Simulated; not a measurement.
The system is MnCl2 (Scacchite), space group R-3m.

```xyz
6
Lattice="1.8430 1.0641 5.8233 -3.6860 2.1281 11.6467 -1.8430 -1.0641 11.6467" Properties=species:S:1:pos:R:3 pbc="T T T"
Mn    0.0000    0.0000    0.0000
Mn   -1.8430    1.0641    5.8233
Cl    0.0000    0.0000    4.3675
Cl   -1.8430    1.0641   10.1908
Cl    0.0000    0.0000   13.1025
Cl   -1.8430    1.0641   18.9258
```

Method: PBEsol with U = 4 eV on Mn d; plane-wave spin-polarised DFT, collinear, default PAW files, self-consistent single point. Settings: cutoff 420 eV, 8×4×8 k-mesh, Fermi-Dirac occupations, smearing width 0.05 eV, search for lower states off, initial order antiferro q=(0,1/2,1/2) +-, supercell matrix ([1, 0, 0], [0, 2, 0], [0, 1, 1]), start orbitals matrices of the lowest run, starting moments 4.5 -4.5 0 0 0 0 μB. Functional: PBEsol with U = 4 eV on Mn d. The cell is a database entry; whether it is the phase that this substance takes at low temperature was not checked, so the results belong to this structure alone. The program's own search for lower states was off in the run that this rests on.

The database entry behind the starting cell has ideal inner coordinates that were not refined, so it need not match the best structure at ambient conditions.

**Question.** Give the site moment at this level of theory.

Opposed moments of equal size cancel, so the cell has no net moment. Symmetry leaves 2 kinds of site among the 6 atoms, and equivalent atoms carry values of equal size. Of the site moment by atom, the largest in size is 4.51 μB, on Mn1.

Site moment by atom:

```
atom  site moment (μB)
 Mn1              4.51
 Mn2             -4.51
 Cl3             -0.02
 Cl4              0.02
 Cl5             -0.02
 Cl6              0.02
```

The run (SCF, PBEsol+U, spin-polarised, MnCl2, 6 atoms, k-mesh 8×4×8, cutoff 420 eV) took 31 s on 2 threads of Arm Neoverse V1, shared host.

[Logs and program files are shortened in this print: banners, set-up blocks, solver, clock and traceback lines can be left out without a mark of their own.]

[Logs are printed without paths, hosts, clocks, repeated set-up lines and the standing remarks that a program may print on its own settings, such as how far it seeks lower states.]

[Hosts, paths, dates, database ids (printed as entryN), source tags and the programs' standing remarks are cut or masked in the printed files.]

[Where a cell is said to come from a database of computed structures, the database is the Materials Project.]
